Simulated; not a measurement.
# Cost against accuracy in the optics of SiS2 (model structure)

How far do the settings move the optical read-outs of SiS2 (model structure)? The cell was made here by substitution or stacking, whether or not such a phase is known.

Method: DFT, PBE, plane-wave PAW, default files, scalar-relativistic, independent-particle optical response without local fields.

### Step 1. The structure

The cell holds 3 atoms: 2 S and 1 Si. Its edges and angles: a = 3.402 Å, b = 3.402 Å, c = 29.282 Å, α = 90.0°, β = 90.0°, γ = 90.0°. All Ge replaced by Si in a single layer of GeS2. Vacuum lies along c. The height across the vacuum is the one that the program set for its solve, not the one typed.

### Step 2. Relaxation

Spectra hang on bond lengths, so the cell is first brought to its minimum.

This step: DFT, PBE, plane-wave PAW, default files, scalar-relativistic, relaxation.

File input.yaml:

```yaml
crystal:
  lattice:
    - [3.40175097, 0.0, 0.0]
    - [0.0, 3.40175097, 0.0]
    - [0.0, 0.0, 18.80997154]
  atoms:
    - { symbol: S, position: [0.0, 0.0, 0.57286028] }
    - { symbol: S, position: [0.5, 0.5, 0.42713972] }
    - { symbol: Si, position: [0.0, 0.5, 0.5] }
  periodic: [true, true, false]
kpoints:
  mp_grid: { grid: [8, 8, 1] }
scf:
  occupations: { method: fermi_dirac, width: 0.05 }
hamiltonian:
  xc: pbe
  pseudopotentials: { kind: paw }
output:
  forces: true
  stress: true
relax:
  f_tol: 0.02
  max_steps: 50
  cell: {}
```

Run with:

```sh
> dft run input.yaml --threads 4 --pin off --max-ram 8192MiB --backend cpu --events-out ev --progress --plain --runs-dir out
```

Numbers of over 12 decimals in the logs are rounded to 6 here.

Output:

```text
[...]
--- Relaxed structure (4 steps of the walk, 4 accepted, 1 SCFs on fresh bases) ---
  F+E_penalty+E_count = -2441.67707306 eV   max|allowed force component| = 3.461e-4 eV/Å   (the final SCF, on the basis selected at the relaxed cell)
  cell:  # Å, volume = 335.3383 Å³
    - [3.384085, 0, 0]
    - [0, 3.384085, 0.0]
    - [0, 0.0, 29.281999]
  atoms:
    - { symbol: S, position: [0, 0, 0.367400] }
    - { symbol: S, position: [0.5, 0.5, 0.274973] }
    - { symbol: Si, position: [0, 0.5, 0.321187] }
[key lines of the parts left out:]
SCF converged after 6 iterations
Free energy (F): -2441.677073 eV
Fermi energy:    -4.741378 eV
P = ½ c Tr σ = 0.0006 N/m
```

Run time: 7.6 s. Hardware: 4 threads of Intel Xeon Platinum 8259CL at 2.50GHz (Skylake/Cascade Lake), shared host; peak memory 0.57 GiB.

With the open boundary the program solves in a cell lengthened to 29.3 Å along the normal; volumes below are of that cell.

Step by step:

```tsv
step	energy less that of the first step (eV)	largest force component (eV/Å)	volume (Å³)
1	0.0000	0.3235	338.85
2	-0.0076	0.0429	338.22
3	-0.0088	0.0056	335.90
4	-0.0089	0.0003	335.34
5*	-0.0088	0.0003	335.34
```

Relaxation steps marked * repeat the geometry before them on a plane-wave basis chosen anew for their cell, so energy and pressure can jump there.

The run keeps the 8 symmetry operations that it works with, so distortions that break them were not tested.

```tsv
cell as run	before	after	change
a (Å)	3.402	3.384	-0.5 %
b (Å)	3.402	3.384	-0.5 %
```

The atoms that moved most (Å, along periodic axes as changes of fractional coordinates times the final cell, across vacuum about the mean position):

```tsv
atom	dx	dy	dz	length
S1	0.000	0.000	-0.017	0.017
S2	0.000	0.000	0.017	0.017
```

Final coordinates:

```
S Si
1.0
     3.38408    0.00000    0.00000
     0.00000    3.38408    0.00000
     0.00000    0.00000   29.28200
S Si
2 1
Direct
  0.00000 0.00000 0.36740
  0.50000 0.50000 0.27497
  0.00000 0.50000 0.32119
```

The relaxation ends with a largest force component of 3.5e-4 eV/Å.

### Step 3. Spectrum

With the density converged, the vertical transitions are summed over the zone.

This step: DFT, PBE, plane-wave PAW, default files, scalar-relativistic, independent-particle optical response without local fields.

File input.yaml:

```yaml
crystal:
  lattice:
    - [3.3840845497, 0.0, 0.0]
    - [0.0, 3.3840845497, 0.0]
    - [0.0, 0.0, 17.71]
  atoms:
    - { symbol: S, position: [0.0, 0.0, 0.5764100532] }
    - { symbol: S, position: [0.5, 0.5, 0.4235899468] }
    - { symbol: Si, position: [0.0, 0.5, 0.5] }
kpoints:
  mp_grid: { grid: [8, 8, 1] }
scf:
  occupations: { method: fixed }
hamiltonian:
  xc: pbe
  pseudopotentials: { kind: paw }
output:
  optics:
    e_range: [0, 12]
    de: 0.05
    sigma: 0.1
    nscf_kmesh: { grid: [14, 14, 1] }
    bands: { spectra_wanted_up_to: 12 }
```

Output:

```text
[...]
Crystal: 3 atoms, lattice volume = 202.815 Å³
Basis set: ecut = 420 eV, 3963 PW (Γ)
Bands: 12, of which v1, the nominal top of the filled ones, is band 8 counted from 1 (7 counted from 0)
[...]
k-points: 15 of 64
[...]
SCF 1 converged in 10 iterations: F = -2441.677206 eV  dr2 = 3.45e-13
[...]
SCF converged after 10 iterations
Free energy (F): -2441.677206 eV
[...]
Fermi energy:    -2.279287 eV
[...]
(head of the table of spectra)
# eps_inf(xx yy zz) = 2.590690 2.590690 2.397333
# eps_inf_bands = all
# eps_inf_summed_bands(xx yy zz) = 2.581858 2.581858 2.389020
# eps_inf_completed(xx yy zz) = 2.590690 2.590690 2.397333
# k_sum = mesh_cells
# eps2_relative_error = 0.0005
# eps_inf_relative_error = 0.0039
# f_sum_n_eff(xx yy zz) = 13.006008 13.006008 13.094631 of n_electrons = 16.000000
# f_sum_n_eff_momentum_only(xx yy zz) = 17.150986 17.150986 17.325835
# n_bands = 37
# n_bands_set_by = photon_energy
# valid_up_to_ev = 16.651214
# evaluated_top_ev = 34.000000
# all_electron_strengths = true
# band_completion = completed
# lanczos_steps = 9
# wanted_up_to_ev = 12.000000
# change_inside_cells = 0.0007 (estimated)
```

The job ended after 12 s (4 threads; peak memory 0.79 GiB; 45 s of CPU time).

Read-outs, printed or worked out from the files:

| Quantity | Value |
| --- | --- |
| static polarisability along x | 2.242 Å |
| onset (0.5 % absorbance, or the direct gap if higher) | 3.984 eV |
| strongest absorbance peak | 5.405 eV |
| peak absorbance | 29.57 % |
| least direct gap on the mesh | 2.221 eV |
| bands summed | 37 |
| spectra valid up to | 16.65 eV |
| program's estimate of the k-sum error in Im epsilon | 0.05 % |
| electrons in the f-sum | 13.01 |

Absorbance of the free sheet, E ∥ x or y against photon energy; read off at these points:

photon energy (eV), absorbance of the free sheet, E ∥ x or y (%) and a bar:
```
    2.000        0.0 
    2.250        0.0 
    2.500        0.3 
    2.750        0.2 
    3.000        0.2 
    3.250        0.1 
    3.500        0.1 
    3.750        0.2 
    4.000        0.6 #
    4.250        1.4 #
    4.500        1.3 #
    4.750        4.9 #####
    5.000        9.9 ##########
    5.250       19.7 ####################
    5.400       29.6 ##############################
    5.500       25.5 ##########################
    5.750       19.5 ####################
    6.000       14.9 ###############
    6.250       13.4 ##############
    6.500       10.9 ###########
    6.750        9.2 #########
    7.000        8.0 ########
    7.250        9.7 ##########
    7.500       11.8 ############
    7.750       14.6 ###############
    8.000       15.9 ################
    8.100       19.1 ###################
    8.250       16.4 #################
    8.500       14.8 ###############
    8.750       12.7 #############
    8.900       14.1 ##############
    9.000       13.8 ##############
    9.250       12.3 ############
    9.500       12.4 #############
    9.600       14.1 ##############
    9.750       12.7 #############
   10.000        8.1 ########
   10.250        7.0 #######
   10.500        7.5 ########
   10.750        9.4 ##########
   10.850        9.9 ##########
   11.000        8.8 #########
   11.250        6.8 #######
   11.500        6.0 ######
   11.750        6.6 #######
   12.000        7.0 #######
```

The most distinct maxima of the absorbance of the free sheet, E ∥ x or y lie at 5.40 and 8.10 eV, the highest at 5.4 eV. 

### Step 4. Cutoff, 300 eV

Against step 3, at the same geometry, the cutoff changes.

A check of the basis size.

input.yaml, as its differences from that of step 3:

```diff
@@ -16,2 +16,4 @@
   pseudopotentials: { kind: paw }
+basis:
+  ecutwfc: 300
 output:
```

A lower cutoff is cheaper; the question is how far the property drifts.

Output:

```text
Warning: basis.ecutwfc = 300 eV is below the records' recommended 420 eV, and the density's cutoff is lower with it unless basis.ecutrho_ratio is high enough to keep the records' density cutoff: compare with a run at a higher cutoff
[...]
Crystal: 3 atoms, lattice volume = 202.815 Å³
Basis set: ecut = 300 eV, 2391 PW (Γ)
Bands: 12, of which v1, the nominal top of the filled ones, is band 8 counted from 1 (7 counted from 0)
[...]
k-points: 15 of 64
[...]
SCF 1 converged in 10 iterations: F = -2441.632344 eV  dr2 = 6.87e-13
[...]
SCF converged after 10 iterations
Free energy (F): -2441.632344 eV
[...]
Fermi energy:    -2.281443 eV
[...]
(head of the table of spectra)
# eps_inf(xx yy zz) = 2.589348 2.589348 2.396793
# eps_inf_bands = all
# eps_inf_summed_bands(xx yy zz) = 2.580465 2.580465 2.388434
# eps_inf_completed(xx yy zz) = 2.589348 2.589348 2.396793
# k_sum = mesh_cells
# eps2_relative_error = 0.0005
# eps_inf_relative_error = 0.0039
# f_sum_n_eff(xx yy zz) = 13.006561 13.006561 13.098745 of n_electrons = 16.000000
# f_sum_n_eff_momentum_only(xx yy zz) = 17.126953 17.126953 17.302061
# n_bands = 37
# n_bands_set_by = photon_energy
# valid_up_to_ev = 16.659922
# evaluated_top_ev = 34.000000
# all_electron_strengths = true
# band_completion = completed
# lanczos_steps = 8
# wanted_up_to_ev = 12.000000
# change_inside_cells = 0.0007 (estimated)
```

Elapsed: 8.4 s, on 4 threads; peak memory 0.68 GiB.

Numbers from this step:

```
static polarisability along x                         : 2.240 Å
onset (0.5 % absorbance, or the direct gap if higher) : 3.989 eV
strongest absorbance peak                             : 5.408 eV
peak absorbance                                       : 29.60 %
least direct gap on the mesh                          : 2.228 eV
spectra valid up to                                   : 16.66 eV
```

The runs together. The absorbance of the free sheet by photon energy; read off at these points:

```tsv
photon energy (eV)	base run (%)	cutoff, 300 eV (%)
2.000	4.7e-5	3.4e-5
2.250	0.0480	0.0447
2.500	0.316	0.314
2.750	0.247	0.249
3.000	0.188	0.190
3.250	0.136	0.137
3.500	0.126	0.127
3.750	0.164	0.163
4.000	0.573	0.546
4.250	1.39	1.42
4.500	1.29	1.30
4.750	4.94	4.68
5.000	9.87	9.89
5.250	19.7	19.5
5.400	29.6	29.6
5.500	25.5	25.7
5.750	19.5	19.5
6.000	14.9	15.0
6.250	13.4	13.4
6.500	10.9	10.9
6.750	9.19	9.21
7.000	8.05	7.97
7.250	9.72	9.72
7.500	11.8	11.9
7.750	14.6	14.6
8.000	15.9	15.4
8.100	19.1	19.0
8.250	16.4	16.6
8.500	14.8	15.0
8.750	12.7	12.6
8.900	14.1	14.0
9.000	13.8	13.7
9.250	12.3	12.3
9.500	12.4	12.2
9.600	14.1	14.0
9.750	12.7	12.8
10.000	8.05	8.16
10.250	6.97	6.95
10.500	7.51	7.38
10.750	9.37	9.17
10.850	9.92	9.87
11.000	8.82	8.91
11.250	6.79	6.89
11.500	6.04	6.08
11.750	6.60	6.60
12.000	7.05	7.05
```

The static polarisability stays at 2.24 Å, the least direct gap goes from 2.22 to 2.23 eV, the onset hardly moves (3.984 to 3.989 eV) and the strongest peak hardly moves (5.405 to 5.408 eV), in 70 % of the base run's time.

### Step 5. Scissors of 1.5 eV

The gap is opened by hand; the transitions move up and the static response falls.

input.yaml, as its differences from that of step 4:

```diff
@@ -16,4 +16,2 @@
   pseudopotentials: { kind: paw }
-basis:
-  ecutwfc: 300
 output:
@@ -23,2 +21,3 @@
     sigma: 0.1
+    scissors: 1.5
     nscf_kmesh: { grid: [14, 14, 1] }
```

Output:

```text
[...]
Crystal: 3 atoms, lattice volume = 202.815 Å³
Basis set: ecut = 420 eV, 3963 PW (Γ)
Bands: 12, of which v1, the nominal top of the filled ones, is band 8 counted from 1 (7 counted from 0)
[...]
k-points: 15 of 64
[...]
SCF 1 converged in 10 iterations: F = -2441.677206 eV  dr2 = 3.45e-13
[...]
SCF converged after 10 iterations
Free energy (F): -2441.677206 eV
[...]
Fermi energy:    -2.279287 eV
[...]
(head of the table of spectra)
# eps_inf(xx yy zz) = 2.294249 2.294249 2.162633
# eps_inf_bands = all
# eps_inf_summed_bands(xx yy zz) = 2.280921 2.280921 2.150208
# eps_inf_completed(xx yy zz) = 2.294249 2.294249 2.162633
# k_sum = mesh_cells
# eps2_relative_error = 0.0006
# eps_inf_relative_error = 0.0041
# f_sum_n_eff(xx yy zz) = 12.729025 12.729025 12.841143 of n_electrons = 16.000000
# f_sum_n_eff_momentum_only(xx yy zz) = 16.695954 16.695954 16.893437
# n_bands = 31
# n_bands_set_by = photon_energy
# valid_up_to_ev = 15.337969
# evaluated_top_ev = 32.950000
# all_electron_strengths = true
# band_completion = completed
# lanczos_steps = 9
# wanted_up_to_ev = 12.000000
# change_inside_cells = 0.0006 (estimated)
```

Run time: 11 s. Hardware: 4 threads; peak memory 0.72 GiB.

Numbers from this step:

- static polarisability along x: 1.824 Å
- onset (0.5 % absorbance, or the direct gap if higher): 3.998 eV
- strongest absorbance peak: 6.905 eV
- peak absorbance: 34.23 %
- least direct gap on the mesh: 3.721 eV
- bands summed: 31
- spectra valid up to: 15.34 eV
- program's estimate of the k-sum error in Im epsilon: 0.06 %
- electrons in the f-sum: 12.73

The runs together. Table of absorbance of the free sheet by photon energy; read off at these points:

```tsv
photon energy (eV)	base run (%)	scissors of 1.5 eV (%)
2.000	4.7e-5	0
2.250	0.0480	0
2.500	0.316	0
2.750	0.247	0
3.000	0.188	0
3.250	0.136	0
3.500	0.126	8.2e-5
3.750	0.164	0.0798
4.000	0.573	0.504
4.250	1.39	0.381
4.500	1.29	0.281
4.750	4.94	0.198
5.000	9.87	0.180
5.250	19.7	0.229
5.400	29.6	0.353
5.500	25.5	0.785
5.750	19.5	1.87
6.000	14.9	1.71
6.250	13.4	6.35
6.500	10.9	12.4
6.750	9.19	23.5
6.900	7.75	34.2
7.000	8.05	29.9
7.250	9.72	23.3
7.500	11.8	17.9
7.750	14.6	16.1
8.000	15.9	13.0
8.100	19.1	12.1
8.250	16.4	11.0
8.500	14.8	9.60
8.750	12.7	11.5
8.900	14.1	13.4
9.000	13.8	13.8
9.250	12.3	16.9
9.500	12.4	18.2
9.600	14.1	21.7
9.750	12.7	18.7
10.000	8.05	17.0
10.250	6.97	14.6
10.500	7.51	15.7
10.750	9.37	13.9
10.850	9.92	13.2
11.000	8.82	14.0
11.250	6.79	14.3
11.500	6.04	9.13
11.750	6.60	7.90
12.000	7.05	8.48
```

The static polarisability goes from 2.24 to 1.82 Å, the least direct gap goes from 2.22 to 3.72 eV, the onset goes from 3.98 to 4.00 eV and the strongest peak goes from 5.40 to 6.91 eV, at about the same cost.

### Step 6. Another setting tried

In this try the input is made faulty on purpose, to show what that does.

input.yaml, as its differences from that of step 5:

```diff
@@ -13,2 +13,3 @@
   occupations: { method: fixed }
+  max_iter: 60
 hamiltonian:
@@ -21,4 +22,4 @@
     sigma: 0.1
-    scissors: 1.5
-    nscf_kmesh: { grid: [14, 14, 1] }
+    nscf_kmesh: { grid: [1, 1, 1] }
     bands: { spectra_wanted_up_to: 12 }
+    kdotp_interpolation: "off"
```

Output:

```text
[...]
Crystal: 3 atoms, lattice volume = 202.815 Å³
Basis set: ecut = 420 eV, 3963 PW (Γ)
Bands: 12, of which v1, the nominal top of the filled ones, is band 8 counted from 1 (7 counted from 0)
Symmetry: 8 space group operations
[...]
k-points: 15 of 64
[...]
SCF iter   1: F=—  HF=-2441.678479 eV  |F-HF|=—  |Δ(HF+E_count)|=         —  Δρ=1.21e-3  dr2=5.59e-3  ethr=1.77e-3  ⟨swp⟩=5.5  Hψ=1199  notcnv=0  defer=25
[...]
SCF iter  10: F=-2441.677206 eV  HF=-2441.677206 eV  |F-HF|=9.09e-12  |Δ(HF+E_count)|=  3.37e-11  Δρ=1.06e-8  dr2=3.45e-13  ethr=1.00e-12  ⟨swp⟩=6.9  Hψ=1127  notcnv=0
SCF 1 converged in 10 iterations: F = -2441.677206 eV  dr2 = 3.45e-13
[...]
NSCF: frozen V_eff on 1 k-points
SCF converged after 10 iterations
Free energy (F): -2441.677206 eV
[...]
Internal energy: -2441.677206 eV  (E = F + TS)
E sigma→0 (E₀):  -2441.677206 eV
Fermi energy:    -2.279287 eV
[...]
--- Band table (eV; the first three rows and the last of 15) ---
  k-point 0: bands = [... 4 lower, -5.7055, -4.6736, -2.8061, -2.8061, -0.5851, -0.0869, 2.5448, 3.0285]
  k-point 1: bands = [... 4 lower, -5.6367, -4.6567, -3.2893, -2.7385, -0.2946, 0.8479, 2.8050, 2.8953]
  k-point 2: bands = [... 4 lower, -5.4609, -5.0764, -3.8726, -2.5638, -0.0385, 1.9271, 2.9228, 3.4056]
  k-point 14: bands = [... 4 lower, -5.7111, -5.6116, -5.6116, -4.1479, 0.3954, 0.5797, 0.5797, 4.0014]
```

Run time: 2.1 s. Hardware: 4 threads; peak memory 0.44 GiB.

The run finished. A setting was moved off its sound value on purpose, so it serves as a test and not as the result.

The fault put into the input: one k-point with the interpolation off (output.optics.kdotp_interpolation = "off" and output.optics.nscf_kmesh.grid = [1, 1, 1]).

The base run's input doesn't have this fault.

The static polarisability goes from 2.24 to 6.66 Å and the least direct gap stays at 2.22 eV, in 17 % of the base run's time.

The absorbance of the free sheet has structure finer than the step of the table below, so its rows give means over 0.25 eV, whole bins alone (the curve runs from 0 to 12 eV). Peaks (eV: height): sound run 5.400: 29.6, 8.100: 19.1; this run 5.150: 48.3, 5.600: 47.7, 7.750: 48.8, 8.200: 39.6, 8.600: 37.7, 9.100: 36.6, 11.650: 29.1.

The runs together. Table of absorbance of the free sheet by photon energy; means over each step:

```tsv
photon energy (eV)	sound run (%)	this run (%)
1.75	0	0
2.00	9.3e-4	0.443
2.25	0.0589	3.64
2.50	0.264	1.98
2.75	0.243	13.5
3.00	0.192	0.432
3.25	0.138	0
3.50	0.128	0
3.75	0.172	0
4.00	0.767	0
4.25	1.44	0
4.50	1.30	0
4.75	5.20	0.105
5.00	10.4	23.3
5.25	20.3	38.6
5.50	25.0	36.3
5.75	19.4	23.6
6.00	15.5	0.811
6.25	13.2	9.22
6.50	10.9	13.4
6.75	9.05	0.0438
7.00	8.34	0
7.25	9.95	0.224
7.50	11.8	25.2
7.75	13.7	42.1
8.00	15.9	12.6
8.25	16.7	27.8
8.50	14.3	18.7
8.75	12.8	14.0
9.00	13.6	17.1
9.25	12.2	15.9
9.50	12.6	0.631
9.75	12.5	0
10.00	8.35	0.0104
10.25	6.99	0.369
10.50	7.65	1.69
10.75	9.35	0.147
11.00	8.81	0.213
11.25	6.84	0.290
11.50	6.10	7.56
11.75	6.48	15.7
```

(Part 1 of 2 ends here.)

[Logs are printed without paths, hosts, clocks, repeated set-up lines and the standing remarks that a program may print on its own settings, such as how far it seeks lower states.]

[Hosts, paths, dates, database ids (printed as entryN), source tags and the programs' standing remarks are cut or masked in the printed files.]
